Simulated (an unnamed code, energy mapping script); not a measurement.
# CrI2 monolayer: exchange couplings from total energies, part 2 of 3

Aim: the exchange couplings of CrI2 monolayer from the energies of a few collinear orders, and the ordering temperature that they give.

LDA with U = 2.45 eV on Cr d, ortho-atomic projectors; plane waves, U on orthogonalised atomic orbitals unless named otherwise, collinear spin, no spin–orbit coupling.

So far. Step 4 (Order 1: parallel, cell A of 6 atoms): The run ends ferromagnetic.

## (5) Compensated +− start in cell A (6 atoms)

This order reverses 2 of the 2 neighbours at 3.95 Å, 2 of the 4 neighbours at 4.40 Å and 2 of the 4 neighbours at 7.11 Å, counted for an average magnetic atom.

input.yaml reads:

```yaml
crystal:
  lattice:
    - [4.402546923, 5.8e-08, 0.0]
    - [-3.538529846, 7.056414078, 0.0]
    - [0.0, 0.0, 18.26583]
  atoms:
    - { symbol: Cr, position: [0.0, 0.0, 0.5], spin: 3.0 }
    - { symbol: Cr, position: [0.0, 0.5, 0.5], spin: -3.0 }
    - { symbol: I, position: [0.250276, 0.312569, 0.410603] }
    - { symbol: I, position: [0.250276, 0.812569, 0.410603] }
    - { symbol: I, position: [0.749724, 0.187431, 0.589397] }
    - { symbol: I, position: [0.749724, 0.687431, 0.589397] }
magnetization:
  spin_polarized: true
kpoints:
  mp_grid: { grid: [7, 4, 1] }
hamiltonian:
  xc: lda
  hubbard:
    sites:
      - { species: Cr, l: d, u_eff: 2.45 }
      - { site: 0, l: d, u_eff: 2.45, starting_ns: [{ spin: up, occupation_matrix: cr1_major }, { spin: down, occupation_matrix: cr1_minor }] }
      - { site: 1, l: d, u_eff: 2.45, starting_ns: [{ spin: up, occupation_matrix: cr1_minor }, { spin: down, occupation_matrix: cr1_major }] }
    projectors: ortho-atomic
    occupation_matrices:
      cr1_major:
        matrix:
          - [0.994, -0.001, -0.001, 0.0, 0.0]
          - [-0.001, 0.909, 0.158, -0.083, 0.067]
          - [-0.001, 0.158, 0.673, 0.172, -0.126]
          - [0.0, -0.083, 0.172, 0.902, 0.066]
          - [0.0, 0.067, -0.126, 0.066, 0.941]
      cr1_minor:
        matrix:
          - [0.036, 0.006, 0.003, 0.002, 0.002]
          - [0.006, 0.071, -0.039, 0.018, -0.028]
          - [0.003, -0.039, 0.129, -0.054, 0.033]
          - [0.002, 0.018, -0.054, 0.067, -0.012]
          - [0.002, -0.028, 0.033, -0.012, 0.06]
scf:
  occupations: { method: fermi_dirac, width: 0.03 }
output:
  eigenvalues: true
  write_density: true
  write_potential: true
  elf: true
  volumetric_format: npy
```

On the command line:

```bash
dft run input.yaml --threads 4 --pin off --max-ram 8192MiB --backend cpu --events-out ev --progress --plain --runs-dir out
```

Numbers of over 12 decimals in the logs are rounded to 6 here.

Log:

```text
[...]
Crystal: 6 atoms, lattice volume = 567.450 Å³
Basis set: ecut = 420 eV, 11107 PW (Γ)
Bands: 62, of which v1, the nominal top of the filled ones, is band 48 counted from 1 (47 counted from 0)
Symmetry: 2 space group operations
[...]
k-points: 15 of 28
[...]
Starting moments: Σ|m| = 6 μB on 2 of 6 sites
Starting magnetic order: antiferromagnet; a translation exchanges its spin sublattices: spin-degenerate at every k-point
[...]
SCF iter   1: F=—  HF=-36068.377461 eV  |F-HF|=—  |Δ(HF+E_count)|=         —  Δρ=1.94e-2 (↑1.94e-2 ↓1.94e-2)  dr2=6.47e0  dr2_m=7.15e-1  M=0.000 μB ∫|m|=8.011 μB  β_m=1.00  ethr=3.10e-3  ⟨swp⟩=9.1  Hψ=4490  notcnv=0  defer=33
[...]
SCF iter  12: F=-36067.836560 eV  HF=-36067.836560 eV  |F-HF|=9.53e-10  |Δ(HF+E_count)|=   1.19e-9  Δρ=2.81e-7 (↑2.81e-7 ↓2.81e-7)  dr2=9.70e-10  dr2_m=1.39e-10  M=0.000 μB ∫|m|=8.714 μB  ethr=1.20e-11  ⟨swp⟩=1.0  Hψ=2525  notcnv=0
SCF 1 converged in 12 iterations: F = -36067.836560 eV  dr2 = 9.70e-10
[...]
SCF converged after 12 iterations
[...]
Magnetization: 0.0000 μB (48.0000 up, 48.0000 down)
Absolute magnetization: 8.7123 μB (∫|ρ↑−ρ↓|, with the PAW one-centre terms)
[...]
Per-site moments (μB) at R_I (Å): [(3.700271, 1.132022), (-3.700271, 1.132022), (-0.0089972, 1.132022), (0.0089972, 1.132022), (0.0089972, 1.132022), (-0.0089972, 1.132022)]
Free energy (F): -36067.836560 eV
[...]
Internal energy: -36067.836560 eV  (E = F + TS)
E sigma→0 (E₀):  -36067.836560 eV
Fermi energy:    -1.057663 eV
[...]
--- Specified on-site occupations, and those of the state reported ---
  electrons in the specified blocks: 9.5640 specified, 9.5782 found
[...]
--- Band table (eV; the first three rows and the last of 30) ---
  k-point 0 ↑: bands = [... 44 lower, -2.3985, -2.3935, -2.3563, -1.6335, 0.0345, 1.4810, 1.7872, 2.1332, ... 10 higher]
  k-point 1 ↑: bands = [... 44 lower, -2.6581, -2.5824, -2.1944, -1.6375, -0.2341, 1.7736, 1.8265, 2.0968, ... 10 higher]
  k-point 2 ↑: bands = [... 44 lower, -2.7211, -2.6354, -2.1527, -1.6520, -0.4452, 1.7651, 1.9453, 2.0013, ... 10 higher]
  k-point 14 ↓: bands = [... 44 lower, -2.8922, -2.7404, -2.6019, -1.7623, -0.2618, 1.7233, 2.0268, 2.1738, ... 10 higher]
Occupation matrices written to <dir>
```

It took 16 s on 4 threads of Arm Neoverse V2, shared host; peak memory 1.9 GiB.

Spin moment in the sphere by atom:

```
atom  spin moment in the sphere (μB)
 Cr1                            3.70
 Cr2                           -3.70
  I3                           -0.01
  I4                            0.01
  I5                            0.01
  I6                           -0.01
```

The run ends antiferromagnetic, 0.76 meV a magnetic atom above the parallel order of its cell.

Spin density in the cb plane at fractional x = 0.000, with atoms of Cr within 0.2 Å of it.

Ten even steps from '0' (-4.6 e/Å³) to '9' (4.5 e/Å³), each cell a mean:
```
55555555555555555555578655555555555555555555
55555555555555555555555555555555555555555555
55555555555555555555555555555555555555555555
55555555555555555555555555555555555555555555
55555555555555555555555555555555555555555555
55555555555555555555555555555555555555555555
55555555555555555555444455555555555555555555
55555555555555555554444445555555555555555555
55555555555555555554421344555555555555555555
55555555555555555544410344555555555555555555
55555555555555555554433444555555555555555555
55555555555555555555444445555555555555555555
55555555555555555555544455555555555555555555
55555555555555555555555555555555555555555555
55555555555555555555555555555555555555555555
55555555555555555555555555555555555555555555
55555555555555555555555555555555555555555555
55555555555555555555566555555555555555555555
55555555555555555555589655555555555555555555
```
Columns run along c (18.3 Å), rows up along b (7.9 Å). Atoms in or near the plane, at fractional coordinates: Cr at (0.50, 0.00), Cr at (0.50, 0.50).

ELF in the cb plane at fractional x = 0.000, with atoms of Cr within 0.2 Å of it. It is the smooth field of the valence electrons, not physical close to the nuclei.

Ten even steps from '0' (0.00) to '9' (0.92), each cell a mean:
```
00000000000000001121389621110000000000000000
00000000000000134553135224554210000000000000
00000000000002467777411267777531000000000000
00000000000014688777621477788752000000000000
00000000000024788766621466788853100000000000
00000000000014688777621477788752000000000000
00000000000002467777411267777531000000000000
00000000000000134553135224554210000000000000
00000000000000001121389621110000000000000000
00000000000000000011599721100000000000000000
00000000000000012332267412322100000000000000
00000000000001356775222146766420000000000000
00000000000013578877521377788642000000000000
00000000000024788777621477788753100000000000
00000000000024788777621476788753100000000000
00000000000013578877521377788642000000000000
00000000000001356775222146776420000000000000
00000000000000012332267413332100000000000000
00000000000000000011599721100000000000000000
```
Columns run along c (18.3 Å), rows up along b (7.9 Å). Atoms in or near the plane, at fractional coordinates: Cr at (0.50, 0.00), Cr at (0.50, 0.50).

## (6) Run 3 (parallel; cell B, 6 atoms)

The parallel order again, as the reference for this cell.

This run holds the same structure in another cell (a 4.403 → 8.805 Å, b 7.894 → 3.947 Å).

input.yaml reads:

```yaml
crystal:
  lattice:
    - [8.805093846, 1.16e-07, 0.0]
    - [-1.769264923, 3.528207039, 0.0]
    - [0.0, 0.0, 18.26583]
  atoms:
    - { symbol: Cr, position: [0.0, 0.0, 0.5], spin: 3.0 }
    - { symbol: Cr, position: [0.5, 0.0, 0.5], spin: 3.0 }
    - { symbol: I, position: [0.125138, 0.625138, 0.410603] }
    - { symbol: I, position: [0.625138, 0.625138, 0.410603] }
    - { symbol: I, position: [0.374862, 0.374862, 0.589397] }
    - { symbol: I, position: [0.874862, 0.374862, 0.589397] }
magnetization:
  spin_polarized: true
kpoints:
  mp_grid: { grid: [4, 8, 1] }
hamiltonian:
  xc: lda
  hubbard:
    sites:
      - { species: Cr, l: d, u_eff: 2.45 }
      - { site: 0, l: d, u_eff: 2.45, starting_ns: [{ spin: up, occupation_matrix: cr1_major }, { spin: down, occupation_matrix: cr1_minor }] }
      - { site: 1, l: d, u_eff: 2.45, starting_ns: [{ spin: up, occupation_matrix: cr1_major }, { spin: down, occupation_matrix: cr1_minor }] }
    projectors: ortho-atomic
    occupation_matrices:
      cr1_major:
        matrix:
          - [0.994, -0.001, -0.001, 0.0, 0.0]
          - [-0.001, 0.909, 0.158, -0.083, 0.067]
          - [-0.001, 0.158, 0.673, 0.172, -0.126]
          - [0.0, -0.083, 0.172, 0.902, 0.066]
          - [0.0, 0.067, -0.126, 0.066, 0.941]
      cr1_minor:
        matrix:
          - [0.036, 0.006, 0.003, 0.002, 0.002]
          - [0.006, 0.071, -0.039, 0.018, -0.028]
          - [0.003, -0.039, 0.129, -0.054, 0.033]
          - [0.002, 0.018, -0.054, 0.067, -0.012]
          - [0.002, -0.028, 0.033, -0.012, 0.06]
scf:
  occupations: { method: fermi_dirac, width: 0.03 }
output:
  eigenvalues: true
```

Log:

```text
[...]
k-point 1 ↑: bands = [... 44 lower, -2.9695, -2.8471, -2.8417, -2.7236, -2.5164, -2.2097, -1.6114, -1.4971, ... 10 higher]
  k-point 2 ↑: bands = [... 44 lower, -3.0072, -2.9319, -2.7912, -2.6848, -2.6667, -2.1808, -1.7141, -1.6576, ... 10 higher]
  k-point 17 ↓: bands = [... 44 lower, 2.0099, 2.0099, 2.1586, 2.1586, 2.2701, 2.2701, 2.3983, 2.3983, ... 10 higher]
Occupation matrices written to <dir>
[key lines of the parts left out:]
SCF converged after 14 iterations
Magnetization: 8.0000 μB (52.0000 up, 44.0000 down)
Free energy (F): -36067.838081 eV
Fermi energy:    -0.935711 eV
```

Run time: 40 s. Hardware: 4 threads; peak memory 1.7 GiB.

The run ends ferromagnetic. For each magnetic atom its energy differs from the parallel run of the first cell by 0.00 meV, an error that one common reference would have brought in.

## (7) Run 4 (compensated +−; cell B, 6 atoms)

This order reverses 0 of the 2 neighbours at 3.95 Å, 4 of the 4 neighbours at 4.40 Å and 4 of the 4 neighbours at 7.11 Å, counted for an average magnetic atom.

Edit input.yaml of step 6 so:

```diff
@@ -7,3 +7,3 @@
     - { symbol: Cr, position: [0.0, 0.0, 0.5], spin: 3.0 }
-    - { symbol: Cr, position: [0.5, 0.0, 0.5], spin: 3.0 }
+    - { symbol: Cr, position: [0.5, 0.0, 0.5], spin: -3.0 }
     - { symbol: I, position: [0.125138, 0.625138, 0.410603] }
@@ -22,3 +22,3 @@
       - { site: 0, l: d, u_eff: 2.45, starting_ns: [{ spin: up, occupation_matrix: cr1_major }, { spin: down, occupation_matrix: cr1_minor }] }
-      - { site: 1, l: d, u_eff: 2.45, starting_ns: [{ spin: up, occupation_matrix: cr1_major }, { spin: down, occupation_matrix: cr1_minor }] }
+      - { site: 1, l: d, u_eff: 2.45, starting_ns: [{ spin: up, occupation_matrix: cr1_minor }, { spin: down, occupation_matrix: cr1_major }] }
     projectors: ortho-atomic
```

Log:

```text
[...]
Crystal: 6 atoms, lattice volume = 567.450 Å³
Basis set: ecut = 420 eV, 11135 PW (Γ)
Bands: 62, of which v1, the nominal top of the filled ones, is band 48 counted from 1 (47 counted from 0)
Symmetry: 2 space group operations
k-points: 18 of 32
[...]
Starting moments: Σ|m| = 6 μB on 2 of 6 sites
[...]
k-point 1 ↑: bands = [... 44 lower, -2.6772, -2.4217, -2.1741, -1.7842, -0.2660, 1.5688, 1.9625, 2.2365, ... 10 higher]
  k-point 2 ↑: bands = [... 44 lower, -2.7241, -2.4691, -2.3145, -1.8387, -0.4487, 1.9031, 1.9526, 2.1590, ... 10 higher]
  k-point 17 ↓: bands = [... 44 lower, -3.1508, -3.0320, -2.1273, -1.8778, -0.0429, 1.9991, 2.1550, 2.2501, ... 10 higher]
Occupation matrices written to <dir>
[key lines of the parts left out:]
SCF converged after 13 iterations
Magnetization: 0.0000 μB (48.0000 up, 48.0000 down)
Free energy (F): -36067.848822 eV
Fermi energy:    -1.104371 eV
```

Run time: 18 s. Hardware: 4 threads; peak memory 1.7 GiB; 69 s of CPU time.

The run ends antiferromagnetic, 5.37 meV a magnetic atom below the parallel order of its cell.

## (8) Parallel start in cell C (9 atoms)

The parallel order again, as the reference for this cell.

input.yaml reads:

```yaml
crystal:
  lattice:
    - [4.402546923, 5.8e-08, 0.0]
    - [-5.307794769, 10.584621117, 0.0]
    - [0.0, 0.0, 18.26583]
  atoms:
    - { symbol: Cr, position: [0.0, 0.0, 0.5], spin: 3.0 }
    - { symbol: Cr, position: [0.0, 0.333333333, 0.5], spin: 3.0 }
    - { symbol: Cr, position: [0.0, 0.666666667, 0.5], spin: 3.0 }
    - { symbol: I, position: [0.250276, 0.208379333, 0.410603] }
    - { symbol: I, position: [0.250276, 0.541712667, 0.410603] }
    - { symbol: I, position: [0.250276, 0.875046, 0.410603] }
    - { symbol: I, position: [0.749724, 0.124954, 0.589397] }
    - { symbol: I, position: [0.749724, 0.458287333, 0.589397] }
    - { symbol: I, position: [0.749724, 0.791620667, 0.589397] }
magnetization:
  spin_polarized: true
kpoints:
  mp_grid: { grid: [7, 3, 1] }
hamiltonian:
  xc: lda
  hubbard:
    sites:
      - { species: Cr, l: d, u_eff: 2.45 }
      - { site: 0, l: d, u_eff: 2.45, starting_ns: [{ spin: up, occupation_matrix: cr1_major }, { spin: down, occupation_matrix: cr1_minor }] }
      - { site: 1, l: d, u_eff: 2.45, starting_ns: [{ spin: up, occupation_matrix: cr1_major }, { spin: down, occupation_matrix: cr1_minor }] }
      - { site: 2, l: d, u_eff: 2.45, starting_ns: [{ spin: up, occupation_matrix: cr1_major }, { spin: down, occupation_matrix: cr1_minor }] }
    projectors: ortho-atomic
    occupation_matrices:
      cr1_major:
        matrix:
          - [0.994, -0.001, -0.001, 0.0, 0.0]
          - [-0.001, 0.909, 0.158, -0.083, 0.067]
          - [-0.001, 0.158, 0.673, 0.172, -0.126]
          - [0.0, -0.083, 0.172, 0.902, 0.066]
          - [0.0, 0.067, -0.126, 0.066, 0.941]
      cr1_minor:
        matrix:
          - [0.036, 0.006, 0.003, 0.002, 0.002]
          - [0.006, 0.071, -0.039, 0.018, -0.028]
          - [0.003, -0.039, 0.129, -0.054, 0.033]
          - [0.002, 0.018, -0.054, 0.067, -0.012]
          - [0.002, -0.028, 0.033, -0.012, 0.06]
scf:
  occupations: { method: fermi_dirac, width: 0.03 }
output:
  eigenvalues: true
```

Log:

```text
[...]
Crystal: 9 atoms, lattice volume = 851.175 Å³
Basis set: ecut = 420 eV, 16673 PW (Γ)
Bands: 92, of which v1, the nominal top of the filled ones, is band 72 counted from 1 (71 counted from 0)
Symmetry: 6 space group operations
[...]
k-points: 11 of 21
[...]
Starting moments: Σ|m| = 9 μB on 3 of 9 sites
[...]
k-point 1 ↑: bands = [... 68 lower, -2.9397, -2.8585, -2.7900, -2.6249, -2.5027, -2.2336, -2.1372, -1.6653, ... 16 higher]
  k-point 2 ↑: bands = [... 68 lower, -2.9017, -2.8319, -2.8174, -2.7240, -2.4819, -2.1522, -2.0260, -1.8251, ... 16 higher]
  k-point 10 ↓: bands = [... 68 lower, 1.8259, 1.8925, 1.9946, 2.0728, 2.2804, 2.3907, 2.4470, 2.4885, ... 16 higher]
Occupation matrices written to <dir>
[key lines of the parts left out:]
SCF converged after 14 iterations
Magnetization: 12.0000 μB (78.0000 up, 66.0000 down)
Free energy (F): -54101.757199 eV
Fermi energy:    -0.937159 eV
```

Elapsed: 53 s, on 4 threads; peak memory 2.6 GiB.

The run ends ferromagnetic. For each magnetic atom its energy differs from the parallel run of the first cell by -0.03 meV, an error that one common reference would have brought in.

## (9) Order 6: uncompensated ++−, cell C of 9 atoms

This order reverses 1.33 of the 2 neighbours at 3.95 Å, 1.33 of the 4 neighbours at 4.40 Å and 2.67 of the 4 neighbours at 7.11 Å, counted for an average magnetic atom.

Edit input.yaml of step 8 so:

```diff
@@ -8,3 +8,3 @@
     - { symbol: Cr, position: [0.0, 0.333333333, 0.5], spin: 3.0 }
-    - { symbol: Cr, position: [0.0, 0.666666667, 0.5], spin: 3.0 }
+    - { symbol: Cr, position: [0.0, 0.666666667, 0.5], spin: -3.0 }
     - { symbol: I, position: [0.250276, 0.208379333, 0.410603] }
@@ -26,3 +26,3 @@
       - { site: 1, l: d, u_eff: 2.45, starting_ns: [{ spin: up, occupation_matrix: cr1_major }, { spin: down, occupation_matrix: cr1_minor }] }
-      - { site: 2, l: d, u_eff: 2.45, starting_ns: [{ spin: up, occupation_matrix: cr1_major }, { spin: down, occupation_matrix: cr1_minor }] }
+      - { site: 2, l: d, u_eff: 2.45, starting_ns: [{ spin: up, occupation_matrix: cr1_minor }, { spin: down, occupation_matrix: cr1_major }] }
     projectors: ortho-atomic
```

Log:

```text
[...]
Crystal: 9 atoms, lattice volume = 851.175 Å³
Basis set: ecut = 420 eV, 16673 PW (Γ)
Bands: 92, of which v1, the nominal top of the filled ones, is band 72 counted from 1 (71 counted from 0)
Symmetry: 2 space group operations
[...]
k-points: 11 of 21
[...]
Starting moments: Σ|m| = 9 μB on 3 of 9 sites
[...]
k-point 1 ↑: bands = [... 68 lower, -2.6601, -2.5185, -2.3864, -2.1659, -1.5796, -1.5623, -0.3570, -0.1444, ... 16 higher]
  k-point 2 ↑: bands = [... 68 lower, -2.6516, -2.4819, -2.2753, -2.1929, -1.8524, -1.7117, -0.3156, -0.0336, ... 16 higher]
  k-point 10 ↓: bands = [... 68 lower, -2.4838, -1.7348, -0.2734, 1.5458, 1.7862, 1.9299, 1.9951, 2.1701, ... 16 higher]
Occupation matrices written to <dir>
[key lines of the parts left out:]
SCF converged after 16 iterations
Magnetization: 4.0000 μB (74.0000 up, 70.0000 down)
Free energy (F): -54101.762036 eV
Fermi energy:    -0.978104 eV
```

Run time: 61 s. Hardware: 4 threads; peak memory 2.7 GiB.

The run ends ferrimagnetic, 1.61 meV a magnetic atom below the parallel order of its cell.

## (10) Run 7 (parallel; cell D, 9 atoms)

The parallel order again, as the reference for this cell.

This run holds the same structure in another cell (a 4.403 → 13.208 Å, b 11.841 → 3.947 Å).

input.yaml reads:

```yaml
crystal:
  lattice:
    - [13.207640769, 1.74e-07, 0.0]
    - [-1.769264923, 3.528207039, 0.0]
    - [0.0, 0.0, 18.26583]
  atoms:
    - { symbol: Cr, position: [0.0, 0.0, 0.5], spin: 3.0 }
    - { symbol: Cr, position: [0.333333333, 0.0, 0.5], spin: 3.0 }
    - { symbol: Cr, position: [0.666666667, 0.0, 0.5], spin: 3.0 }
    - { symbol: I, position: [0.083425333, 0.625138, 0.410603] }
    - { symbol: I, position: [0.416758667, 0.625138, 0.410603] }
    - { symbol: I, position: [0.750092, 0.625138, 0.410603] }
    - { symbol: I, position: [0.249908, 0.374862, 0.589397] }
    - { symbol: I, position: [0.583241333, 0.374862, 0.589397] }
    - { symbol: I, position: [0.916574667, 0.374862, 0.589397] }
magnetization:
  spin_polarized: true
kpoints:
  mp_grid: { grid: [3, 9, 1] }
hamiltonian:
  xc: lda
  hubbard:
    sites:
      - { species: Cr, l: d, u_eff: 2.45 }
      - { site: 0, l: d, u_eff: 2.45, starting_ns: [{ spin: up, occupation_matrix: cr1_major }, { spin: down, occupation_matrix: cr1_minor }] }
      - { site: 1, l: d, u_eff: 2.45, starting_ns: [{ spin: up, occupation_matrix: cr1_major }, { spin: down, occupation_matrix: cr1_minor }] }
      - { site: 2, l: d, u_eff: 2.45, starting_ns: [{ spin: up, occupation_matrix: cr1_major }, { spin: down, occupation_matrix: cr1_minor }] }
    projectors: ortho-atomic
    occupation_matrices:
      cr1_major:
        matrix:
          - [0.994, -0.001, -0.001, 0.0, 0.0]
          - [-0.001, 0.909, 0.158, -0.083, 0.067]
          - [-0.001, 0.158, 0.673, 0.172, -0.126]
          - [0.0, -0.083, 0.172, 0.902, 0.066]
          - [0.0, 0.067, -0.126, 0.066, 0.941]
      cr1_minor:
        matrix:
          - [0.036, 0.006, 0.003, 0.002, 0.002]
          - [0.006, 0.071, -0.039, 0.018, -0.028]
          - [0.003, -0.039, 0.129, -0.054, 0.033]
          - [0.002, 0.018, -0.054, 0.067, -0.012]
          - [0.002, -0.028, 0.033, -0.012, 0.06]
scf:
  occupations: { method: fermi_dirac, width: 0.03 }
output:
  eigenvalues: true
```

Log:

```text
[...]
Crystal: 9 atoms, lattice volume = 851.175 Å³
Basis set: ecut = 420 eV, 16677 PW (Γ)
Bands: 92, of which v1, the nominal top of the filled ones, is band 72 counted from 1 (71 counted from 0)
Symmetry: 6 space group operations
k-points: 14 of 27
[...]
Starting moments: Σ|m| = 9 μB on 3 of 9 sites
[...]
k-point 1 ↑: bands = [... 68 lower, -2.8585, -2.7755, -2.6779, -2.6208, -2.5027, -2.4508, -2.2336, -1.8164, ... 16 higher]
  k-point 2 ↑: bands = [... 68 lower, -2.9207, -2.8197, -2.7195, -2.6453, -2.6249, -2.3690, -2.1372, -1.7443, ... 16 higher]
  k-point 13 ↓: bands = [... 68 lower, 1.6271, 1.8028, 1.9940, 2.0069, 2.0184, 2.2349, 2.3164, 2.4637, ... 16 higher]
Occupation matrices written to <dir>
[key lines of the parts left out:]
SCF converged after 14 iterations
Magnetization: 12.0000 μB (78.0000 up, 66.0000 down)
Free energy (F): -54101.757122 eV
Fermi energy:    -0.940572 eV
```

Run time: 70 s. Hardware: 4 threads; peak memory 3 GiB; 4.4 min of CPU time.

The run ends ferromagnetic. For each magnetic atom its energy differs from the parallel run of the first cell by 0.00 meV, an error that one common reference would have brought in.

[end of part 2 of 3]

[Logs and program files are shortened in this print: banners, set-up blocks, solver, clock and traceback lines can be left out without a mark of their own.]

[Logs are printed without paths, hosts, clocks, repeated set-up lines and the standing remarks that a program may print on its own settings, such as how far it seeks lower states.]

[Hosts, paths, dates, database ids (printed as entryN), source tags and the programs' standing remarks are cut or masked in the printed files.]

[Where a cell is said to come from a database of computed structures, the database is the Materials Project.]
